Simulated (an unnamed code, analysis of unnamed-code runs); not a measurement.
## V_F (0) in a 96-atom cell of ScOF (P2_1/c)

How does the lattice of ScOF (P2_1/c) respond to V_F at charge 0, and which states lie at the filling edge? The model is a cell of 96 host atoms with 1 F taken out.

Calculated with the unnamed code; plane-wave PAW DFT, PBEsol; relaxation and single points of a defect supercell.

**1. Set-up**

The cell holds 95 atoms: 32 Sc, 32 O and 31 F. Cell: a = 10.308 Å, b = 11.472 Å, c = 10.427 Å, α = 94.5°, β = 100.0°, γ = 63.3°. It derives from ScOF (space group P2_1/c). Nearest the centre at fractional (0.140, 0.664, 0.330): Sc6 at 2.12 Å, Sc7 at 2.19 Å, Sc49 at 2.26 Å, O59 at 2.54 Å, F20 at 2.56 Å, F22 at 2.72 Å, F46 at 2.72 Å, F18 at 2.76 Å.

Known beforehand: the electronic dielectric constant, principal values (3.32, 3.97, 4.06), and the static one, principal values (9.11, 14.46, 15.47), from a response run on this crystal (DFPT, PBEsol) at that run's own cell.

The cell's shortest repeat is 10.3 Å.

The run is spin-polarised, with the moment locked to 1 μB.

**2. Relaxing the atoms, PBEsol**

Each atom starts 0.08 Å or so off its site in a random direction. Forces are taken at the zone centre alone. The electron count is odd, so at least one spin is unpaired; this run locks the moment at 1 μB.

Contents of q0_M1.relax_smeared/input.yaml:

```yaml
crystal:
  lattice:
    - [5.15376289, 0.0, -0.00558087]
    - [5.15376289, 10.24897956, -0.00558087]
    - [-0.8992495, 0.0, 5.13529377]
  atoms:
    - { symbol: Sc, position: [0.45571843, 0.23601029, 0.28803466] }
    - { symbol: Sc, position: [0.95571843, 0.73601029, 0.28803466] }
    - { symbol: Sc, position: [0.32226099, 0.98601029, 0.21196534] }
    - { symbol: Sc, position: [0.82226099, 0.48601029, 0.21196534] }
    - { symbol: Sc, position: [0.04428157, 0.26398971, 0.71196534] }
    - { symbol: Sc, position: [0.54428157, 0.76398971, 0.71196534] }
    - { symbol: Sc, position: [0.17773901, 0.51398971, 0.78803466] }
    - { symbol: Sc, position: [0.67773901, 0.01398971, 0.78803466] }
    - { symbol: O, position: [0.17059756, 0.37310332, 0.01194354] }
    - { symbol: O, position: [0.67059756, 0.87310332, 0.01194354] }
    - { symbol: O, position: [0.3331958, 0.12310332, 0.48805646] }
    - { symbol: O, position: [0.8331958, 0.62310332, 0.48805646] }
    - { symbol: O, position: [0.32940244, 0.12689668, 0.98805646] }
    - { symbol: O, position: [0.82940244, 0.62689668, 0.98805646] }
    - { symbol: O, position: [0.1668042, 0.37689668, 0.51194354] }
    - { symbol: O, position: [0.6668042, 0.87689668, 0.51194354] }
    - { symbol: F, position: [0.27910227, 0.66363109, 0.65905992] }
    - { symbol: F, position: [0.77910227, 0.16363109, 0.65905992] }
    - { symbol: F, position: [0.14363556, 0.91363109, 0.84094008] }
    - { symbol: F, position: [0.64363556, 0.41363109, 0.84094008] }
    - { symbol: F, position: [0.22089773, 0.83636891, 0.34094008] }
    - { symbol: F, position: [0.72089773, 0.33636891, 0.34094008] }
    - { symbol: F, position: [0.35636444, 0.58636891, 0.15905992] }
    - { symbol: F, position: [0.85636444, 0.08636891, 0.15905992] }
  supercell: [2, 1, 2]
  defects: [{ vacancy: 16 }]
basis:
  ecutwfc: 420
  xc_grid: 2
hamiltonian:
  xc: pbesol
kpoints:
  mp_grid: { grid: [1, 1, 1] }
magnetization:
  spin_polarized: true
  initial_magnetization: 1
  spin_locking: { lock_magnetization: hard }
scf:
  occupations: { method: fermi_dirac, width: 0.01 }
  max_iter: 80
output:
  forces: true
  charged_corrections:
    epsilon: [[3.33, 0.0, -0.09], [0.0, 4.06, 0.0], [-0.09, 0.0, 3.96]]
    static_epsilon: [[9.23, 0.0, -0.78], [0.0, 15.47, 0.0], [-0.78, 0.0, 14.34]]
relax:
  f_tol: 0.01
  max_steps: 80
  random_displacement: { amplitude: 0.08, seed: 7 }
checkpoint:
  write: "../q0_M1.relax_smeared.run"
  compress: false
  write_wavefunctions: true
  write_every: 100000
```

The run is started by

```bash
> dft run input.yaml --threads 4 --pin off --max-ram 15073MiB --backend cpu --events-out ev --progress --plain --runs-dir out
```

Numbers of over 12 decimals in the logs are rounded to 6 here.

What it wrote:

```text
[... repeated set-up lines and file paths are left out, and long positions are rounded to six places ...]
Engine: dft, aarch64-unknown-linux-gnu
Pseudopotentials: kind: paw
Pseudopotential: Sc, paw, valence charge 11, recommended cutoff 420 eV (normal), Sc.paw
Pseudopotential: O, paw, valence charge 6, recommended cutoff 420 eV (normal), O.paw
Pseudopotential: F, paw, valence charge 7, recommended cutoff 420 eV (normal), F.paw
Functional definition: PBEsol
  exchange = pbesol_x
  correlation = pbesol_c
Crystal: 95 atoms, lattice volume = 1084.796 Å³
Basis set: ecut = 420 eV, 21205 PW (Γ), exchange–correlation on 144×160×144 points (8 copies of the dense FFT grid, shifted against one another)
Bands: 476, of which v1, the nominal top of the filled ones, is band 381 counted from 1 (380 counted from 0)
Symmetry: 1 space group operations
k-points: 1
Non-local potential: Sc, projectors of the file, l = 0: 3, l = 1: 2, l = 2: 3, l = 3: 1
Non-local potential: O, projectors of the file, l = 0: 2, l = 1: 2, l = 2: 1
Non-local potential: F, projectors of the file, l = 0: 2, l = 1: 2, l = 2: 1
PAW form: soft (Blöchl's): semilocal exchange-correlation on the pseudo side does not see the compensation charge
PAW frozen core: Sc, regenerated for the run's functional, and the local potential with it (the file was generated under x = pbe(κ = 0.804, μ = 0.219515), c = pbe(β = 0.066725))
PAW frozen core: O, regenerated for the run's functional, and the local potential with it (the file was generated under x = pbe(κ = 0.804, μ = 0.219515), c = pbe(β = 0.066725))
PAW frozen core: F, regenerated for the run's functional, and the local potential with it (the file was generated under x = pbe(κ = 0.804, μ = 0.219515), c = pbe(β = 0.066725))
PAW one-centre angular grid: Sc, 590 points (default); XC on 64 Gauss nodes
PAW one-centre angular grid: O, 110 points (default); XC on 64 Gauss nodes
PAW one-centre angular grid: F, 110 points (default); XC on 64 Gauss nodes
Initial density: superposition of atomic densities (chi_scale 0.1, normalization cell, long waves kept (reshape's long-wave potential 0.46 eV rms))
Starting moments: Σ|m| = 1 μB on 95 of 95 sites
Initial wavefunctions: pseudopotential atomic-orbital guess
Functional: x = pbesol(κ = 0.804, μ = 0.123457), c = pbesol(β = 0.046)
SCF iter   1: F=—  HF=-110708.124022 eV  |F-HF|=—  |Δ(HF+E_count)|=         —  Δρ=1.86e-1 (↑1.85e-1 ↓1.86e-1)  dr2=2.37e3  dr2_m=2.09e-2  M=1.000 μB ∫|m|=1.012 μB  β_m=0.30  ethr=3.10e-3  ⟨swp⟩=6.0  Hψ=3170  notcnv=0  defer=124
preconditioner: auto → Resta (q_TF=auto, 2.572 Å⁻¹)  ε∞=7.5  [insulator: Δε(μ)=0.038 eV  Ē_g=9.971 eV  σ=0.010 eV  W_gap=0.74  n_scr=322 (ndim 8)  ℏωp=25.3 eV  f_vac=0.000  D(μ)=47.30/eV (n_scr^D=392)  ε∞_Penn≈7.5]
spin=Collinear: Resta preconditioning applied to the charge; magnetization (m = ρ↑ − ρ↓) channel mixes plain (no charge-response kernel on spin).
SCF iter   2: F=—  HF=-110546.447088 eV  |F-HF|=—  |Δ(HF+E_count)|=    1.62e2  Δρ=5.19e-2 (↑5.12e-2 ↓5.19e-2)  dr2=1.18e2  dr2_m=6.89e-2  M=1.000 μB ∫|m|=1.040 μB  β_m=0.29  ethr=3.10e-3  ⟨swp⟩=4.0  Hψ=2871  notcnv=0  defer=153
SCF iter   3: F=—  HF=-110529.323715 eV  |F-HF|=—  |Δ(HF+E_count)|=    1.71e1  Δρ=2.99e-2 (↑2.97e-2 ↓2.99e-2)  dr2=5.86e1  dr2_m=5.06e-2  M=1.000 μB ∫|m|=1.036 μB  β_m=0.63  ethr=3.10e-3  ⟨swp⟩=2.0  Hψ=1813  notcnv=0  defer=173
SCF iter   4: F=—  HF=-110516.575703 eV  |F-HF|=—  |Δ(HF+E_count)|=    1.27e1  Δρ=1.36e-2 (↑1.36e-2 ↓9.35e-3)  dr2=1.40e1  dr2_m=2.12e-1  M=1.000 μB ∫|m|=1.158 μB  β_m=0.63  ethr=3.10e-3  ⟨swp⟩=4.0  Hψ=1903  notcnv=0  defer=173
SCF iter   5: F=—  HF=-110514.762963 eV  |F-HF|=—  |Δ(HF+E_count)|=    1.81e0  Δρ=1.03e-2 (↑1.03e-2 ↓9.28e-3)  dr2=7.99e0  dr2_m=5.68e-2  M=1.000 μB ∫|m|=1.183 μB  β_m=0.80  ethr=1.84e-3  ⟨swp⟩=4.0  Hψ=1312  notcnv=0  defer=177
SCF iter   6: F=—  HF=-110513.339121 eV  |F-HF|=—  |Δ(HF+E_count)|=    1.42e0  Δρ=5.91e-3 (↑5.91e-3 ↓5.90e-3)  dr2=2.82e0  dr2_m=1.21e-3  M=1.000 μB ∫|m|=1.092 μB  β_m=0.74  ethr=1.05e-3  ⟨swp⟩=4.0  Hψ=1148  notcnv=0  defer=180
SCF iter   7: F=—  HF=-110512.903913 eV  |F-HF|=—  |Δ(HF+E_count)|=   4.35e-1  Δρ=3.75e-3 (↑3.62e-3 ↓3.75e-3)  dr2=1.29e0  dr2_m=2.97e-4  M=1.000 μB ∫|m|=1.060 μB  β_m=0.77  ethr=3.71e-4  ⟨swp⟩=3.0  Hψ=1393  notcnv=0  defer=182
SCF iter   8: F=—  HF=-110512.637420 eV  |F-HF|=—  |Δ(HF+E_count)|=   2.66e-1  Δρ=1.87e-3 (↑1.85e-3 ↓1.87e-3)  dr2=3.07e-1  dr2_m=1.18e-4  M=1.000 μB ∫|m|=1.049 μB  β_m=0.77  ethr=1.69e-4  ⟨swp⟩=3.5  Hψ=1135  notcnv=0  defer=183
SCF iter   9: F=—  HF=-110512.576302 eV  |F-HF|=—  |Δ(HF+E_count)|=   6.11e-2  Δρ=7.55e-4 (↑7.55e-4 ↓7.35e-4)  dr2=6.05e-2  dr2_m=8.56e-5  M=1.000 μB ∫|m|=1.036 μB  β_m=0.74  ethr=4.04e-5  ⟨swp⟩=6.0  Hψ=1408  notcnv=0  defer=181
SCF iter  10: F=—  HF=-110512.558438 eV  |F-HF|=—  |Δ(HF+E_count)|=   1.79e-2  Δρ=2.72e-4 (↑2.72e-4 ↓2.70e-4)  dr2=3.32e-3  dr2_m=2.95e-5  M=1.000 μB ∫|m|=1.034 μB  β_m=0.73  ethr=7.95e-6  ⟨swp⟩=6.0  Hψ=1566  notcnv=0  defer=181
SCF iter  11: F=—  HF=-110512.558476 eV  |F-HF|=—  |Δ(HF+E_count)|=   3.87e-5  Δρ=9.86e-5 (↑9.86e-5 ↓9.79e-5)  dr2=5.83e-4  dr2_m=6.51e-6  M=1.000 μB ∫|m|=1.034 μB  β_m=0.80  ethr=4.36e-7  ⟨swp⟩=5.0  Hψ=1608  notcnv=0  defer=178
SCF iter  12: F=—  HF=-110512.561004 eV  |F-HF|=—  |Δ(HF+E_count)|=   2.53e-3  Δρ=5.37e-5 (↑5.37e-5 ↓5.37e-5)  dr2=1.28e-4  dr2_m=3.48e-7  M=1.000 μB ∫|m|=1.033 μB  β_m=0.77  ethr=7.67e-8  ⟨swp⟩=2.0  Hψ=1461  notcnv=0  defer=178
SCF iter  13: F=—  HF=-110512.561011 eV  |F-HF|=—  |Δ(HF+E_count)|=   7.68e-6  Δρ=3.12e-5 (↑3.12e-5 ↓3.11e-5)  dr2=3.54e-5  dr2_m=1.07e-7  M=1.000 μB ∫|m|=1.033 μB  β_m=0.69  ethr=1.68e-8  ⟨swp⟩=2.0  Hψ=1264  notcnv=0  defer=178
SCF iter  14: F=—  HF=-110512.561012 eV  |F-HF|=—  |Δ(HF+E_count)|=   1.00e-6  Δρ=8.12e-6 (↑8.12e-6 ↓7.89e-6)  dr2=3.26e-6  dr2_m=6.79e-8  M=1.000 μB ∫|m|=1.033 μB  β_m=0.81  ethr=4.65e-9  ⟨swp⟩=2.0  Hψ=1259  notcnv=0  defer=178
SCF iter  15: F=-110512.561014 eV  HF=-110512.561015 eV  |F-HF|=1.91e-7  |Δ(HF+E_count)|=   2.31e-6  Δρ=4.81e-6 (↑4.81e-6 ↓4.71e-6)  dr2=9.04e-7  dr2_m=4.94e-9  M=1.000 μB ∫|m|=1.033 μB  ethr=3.29e-10  ⟨swp⟩=3.5  Hψ=2101  notcnv=0
SCF 1 converged in 15 iterations: F = -110512.561014 eV  dr2 = 9.04e-7
  greatest PAW one-centre occupation: 0.998 electrons in one spin orbital (limit 2), on the Sc atom at site 25 (counted from 0), in its partial waves of l = 0
relax step   1: F+E_penalty+E_count = -110512.56101443 eV  Δ(F+E_penalty+E_count) = +0.000e0 eV  max|allowed force component| = 2.011e0 eV/Å  Δτ_max = 0.0000 Å  (15 SCF iters, dr2 threshold 2.50e-6 eV, accepted)
[... the SCF cycles and remarks between the steps are left out from here to the last step ...]
relax step   2: F+E_penalty+E_count = -110515.42321352 eV  Δ(F+E_penalty+E_count) = -2.862e0 eV  max|allowed force component| = 9.526e-1 eV/Å  Δτ_max = 0.1136 Å  (7 SCF iters, dr2 threshold 1.00e-4 eV, accepted)
relax step   3: F+E_penalty+E_count = -110516.38096066 eV  Δ(F+E_penalty+E_count) = -9.577e-1 eV  max|allowed force component| = 9.989e-2 eV/Å  Δτ_max = 0.0915 Å  (7 SCF iters, dr2 threshold 5.67e-5 eV, accepted)
relax step   4: F+E_penalty+E_count = -110516.39037540 eV  Δ(F+E_penalty+E_count) = -9.415e-3 eV  max|allowed force component| = 3.021e-2 eV/Å  Δτ_max = 0.0217 Å  (7 SCF iters, dr2 threshold 6.24e-7 eV, accepted)
SCF iter   1: F=—  HF=-110516.388787 eV  |F-HF|=—  |Δ(HF+E_count)|=         —  Δρ=1.94e-4 (↑1.94e-4 ↓1.88e-4)  dr2=8.68e-4  dr2_m=3.76e-6  M=1.000 μB ∫|m|=1.034 μB  β_m=0.30  ethr=1.14e-6  ⟨swp⟩=4.5  Hψ=2066  notcnv=0  defer=177
SCF iter   2: F=—  HF=-110516.388609 eV  |F-HF|=—  |Δ(HF+E_count)|=   1.78e-4  Δρ=1.29e-4 (↑1.29e-4 ↓1.25e-4)  dr2=3.79e-4  dr2_m=1.79e-6  M=1.000 μB ∫|m|=1.034 μB  β_m=0.58  ethr=1.14e-7  ⟨swp⟩=1.0  Hψ=1096  notcnv=0  defer=177
SCF iter   3: F=—  HF=-110516.388484 eV  |F-HF|=—  |Δ(HF+E_count)|=   1.25e-4  Δρ=2.24e-5 (↑2.23e-5 ↓2.24e-5)  dr2=1.41e-5  dr2_m=4.09e-8  M=1.000 μB ∫|m|=1.034 μB  β_m=0.57  ethr=4.98e-8  ⟨swp⟩=2.0  Hψ=1295  notcnv=0  defer=177
SCF iter   4: F=—  HF=-110516.390877 eV  |F-HF|=—  |Δ(HF+E_count)|=   2.39e-3  Δρ=9.20e-6 (↑9.20e-6 ↓9.04e-6)  dr2=2.14e-6  dr2_m=8.48e-9  M=1.000 μB ∫|m|=1.034 μB  β_m=0.67  ethr=1.85e-9  ⟨swp⟩=2.5  Hψ=1219  notcnv=0  defer=177
SCF iter   5: F=—  HF=-110516.390878 eV  |F-HF|=—  |Δ(HF+E_count)|=   2.23e-8  Δρ=2.35e-6 (↑2.35e-6 ↓2.31e-6)  dr2=2.26e-7  dr2_m=1.15e-9  M=1.000 μB ∫|m|=1.034 μB  β_m=0.75  ethr=2.81e-10  ⟨swp⟩=2.5  Hψ=1289  notcnv=0  defer=177
SCF iter   6: F=-110516.390878 eV  HF=-110516.390878 eV  |F-HF|=1.08e-8  |Δ(HF+E_count)|=   1.80e-8  Δρ=1.00e-6 (↑9.80e-7 ↓1.00e-6)  dr2=3.63e-8  dr2_m=8.41e-11  M=1.000 μB ∫|m|=1.034 μB  ethr=1.31e-11  ⟨swp⟩=4.5  Hψ=2251  notcnv=0
SCF 5 converged in 6 iterations: F = -110516.390878 eV  dr2 = 3.63e-8
relax step   5: F+E_penalty+E_count = -110516.39087753 eV  Δ(F+E_penalty+E_count) = -5.021e-4 eV  max|allowed force component| = 5.212e-3 eV/Å  Δτ_max = 0.0082 Å  (6 SCF iters, accepted)
NSCF: frozen V_eff on 1 k-points
the band table was solved once a step of the walk had ended and its energy, with any forces and stress, was formed, with the checks that follow a solve (3704 applications of the Hamiltonian). They found nothing against the state; [...]
SCF converged after 6 iterations
Stability checked in part: among states of this total moment the steps that led to this state did not find it unstable. No probe was made; neither looks for a lower state of another moment (fixed_total_moment; see scf.lower_state_search)
Magnetization: 1.0000 μB (381.0000 up, 380.0000 down)
Absolute magnetization: 1.0356 μB (∫|ρ↑−ρ↓|, with the PAW one-centre terms)
Spin contamination: 0.0012 ħ² per cell (⟨S²⟩ above its minimum at these occupations)
Per-site moments (μB) at R_I (Å): [(0.000104762, 0.850135), (0.000807425, 0.850920), (0.00239554, 0.848909), [... 92 left out ...]
Free energy (F): -110516.390878 eV
Harris-Foulkes:  -110516.390878 eV  (|F-HF|=1.08e-8)
Internal energy: -110516.390878 eV  (E = F + TS)
E sigma→0 (E₀):  -110516.390878 eV
Fermi energy:    11.369959 (↑ 11.426279, ↓ 9.614762) eV
--- Per-component energies (eV) ---
  E_band       = -5678.027085
  E_kinetic    = 20465.053147
  E_local      = -52489.295810  (includes V_loc(G=0)·N_el)
  E_nonlocal   = 6369.776042
  E_hartree    = 18578.757284
  E_xc         = -8156.693737
  E_vxc        = -10357.672877  (∫ρ·V_xc dr)
  E_paw        = -40662.321704  (= ΣΔE_a)
  E_vpaw       = -6823.542662  (= ΣTr[D̂ρ^β])
  E_aug_tail   = 0.143027  (compensation charges beyond the density's cutoff)
  E_ewald      = -54628.382861
  E_core_change = 6.573736  (= ΣΔE_core)
  E_smearing   = -0.000000  (= −TS)
  E_closure    = 0.000000  (closes the sum)
  Σ components = -110516.390878   (vs F -110516.390878, Δ=0.00e0)
--- Forces (eV/Å), atoms counted from 1 ---
  atom   1  Sc    -0.00129856    -0.00137054     0.00272154
  atom   2  Sc    -0.00118402     0.00183608     0.00325305
  [... 3 atoms left out ...]
  atom   6  Sc    -0.00371357    -0.00071564    -0.00224585
  atom   7  Sc     0.00127619     0.00521206    -0.00373790
  [... 6 atoms left out ...]
  atom  14  O      0.00055183    -0.00378179     0.00176044
  [... 3 atoms left out ...]
  atom  18  F      0.00046367     0.00105185     0.00251394
  atom  19  F      0.00031488    -0.00059149     0.00121339
  atom  20  F      0.00045172     0.00116462     0.00049062
  [... 1 atom left out ...]
  atom  22  F     -0.00058874    -0.00078830    -0.00410522
  [... 23 atoms left out ...]
  atom  46  F     -0.00128501    -0.00030484     0.00468567
  [... 2 atoms left out ...]
  atom  49  Sc     0.00193340     0.00009495     0.00407716
  [... 9 atoms left out ...]
  atom  59  O     -0.00369285    -0.00125135    -0.00060215
  [... 36 atoms left out ...]
  max |Σ_I F_I| component: 1.42e-5 eV/Å
--- Band table (eV) ---
  k-point 0 ↑: bands = ["-39.5962", "-39.5854", "-39.5757", "-39.5738", [... 468 left out ...] "13.9043", "13.9210", "14.0034", "14.0463"]
  k-point 0 ↓: bands = ["-39.5929", "-39.5836", "-39.5742", "-39.5725", [... 468 left out ...] "13.9257", "13.9374", "14.0333", "14.0639"]
--- Relaxed structure (5 steps of the walk, 5 accepted, 0 SCFs on fresh bases) ---
  F+E_penalty+E_count = -110516.39087753 eV   max|allowed force component| = 5.212e-3 eV/Å
  atoms:
    - { symbol: Sc, position: [0.228476, 0.235448, 0.144566] }
    - { symbol: Sc, position: [0.479474, 0.735663, 0.144039] }
    [... 3 atoms left out ...]
    - { symbol: Sc, position: [0.273465, 0.764708, 0.355670] }
    - { symbol: Sc, position: [0.089763, 0.511383, 0.395671] }
    [... 6 atoms left out ...]
    - { symbol: O, position: [0.413957, 0.626689, 0.493393] }
    [... 3 atoms left out ...]
    - { symbol: F, position: [0.072902, 0.910812, 0.421168] }
    - { symbol: F, position: [0.321712, 0.415712, 0.418067] }
    - { symbol: F, position: [0.113474, 0.833617, 0.173551] }
    [... 1 atom left out ...]
    - { symbol: F, position: [0.178733, 0.586307, 0.081116] }
    [... 23 atoms left out ...]
    - { symbol: F, position: [0.178450, 0.587308, 0.577076] }
    [... 2 atoms left out ...]
    - { symbol: Sc, position: [0.978520, 0.737276, 0.141643] }
    [... 9 atoms left out ...]
    - { symbol: O, position: [0.926881, 0.622590, 0.245994] }
    [... 36 atoms left out ...]
```

Elapsed: 3 min, on 4 threads of Arm Neoverse V1, shared host; peak memory 3.1 GiB; 12 min of CPU time.

Step by step:

| step | energy less that of the first step (eV) | largest force component (eV/Å) |
| --- | --- | --- |
| 1 | 0.0000 | 2.0109 |
| 2 | -2.8622 | 0.9526 |
| 3 | -3.8199 | 0.0999 |
| 4 | -3.8294 | 0.0302 |
| 5 | -3.8299 | 0.0052 |

The atoms that moved most (Å, from the sites as typed, ahead of the random displacement, the mean shift of all atoms taken out):

| atom | dx | dy | dz | length |
| --- | --- | --- | --- | --- |
| O59 | 0.094 | -0.001 | 0.021 | 0.096 |
| F20 | 0.005 | -0.024 | 0.032 | 0.040 |
| F19 | 0.008 | 0.025 | -0.024 | 0.036 |
| Sc49 | 0.011 | 0.017 | -0.024 | 0.032 |
| Sc7 | -0.013 | -0.023 | 0.017 | 0.032 |
| F46 | 0.006 | 0.014 | -0.025 | 0.029 |
| F18 | -0.011 | -0.025 | 0.008 | 0.028 |
| O32 | -0.019 | -0.013 | 0.014 | 0.027 |

The largest force component ends at 0.0052 eV/Å, within the tolerance of 0.01 eV/Å. The energy fell by 3.83 eV, counted from the randomly displaced start.

Neighbours of the ideal centre at the end:

| atom | distance (Å) |
| --- | --- |
| Sc6 | 2.141 |
| Sc7 | 2.215 |
| Sc49 | 2.275 |
| O59 | 2.447 |
| F20 | 2.528 |
| F46 | 2.696 |
| F22 | 2.710 |
| F19 | 2.734 |
| F18 | 2.735 |

[end of part 1 of 2]

[Logs are printed without paths, hosts, clocks, repeated set-up lines and the standing remarks that a program may print on its own settings, such as how far it seeks lower states.]

[Hosts, paths, dates, database ids (printed as entryN), source tags and the programs' standing remarks are cut or masked in the printed files.]

[A defect's name tells the site on which it was built; relaxed atoms can leave that site.]

[For some hosts the program warned that the k-mesh of the response run may be too coarse for force constants and the static dielectric constant; such warnings are not shown here.]
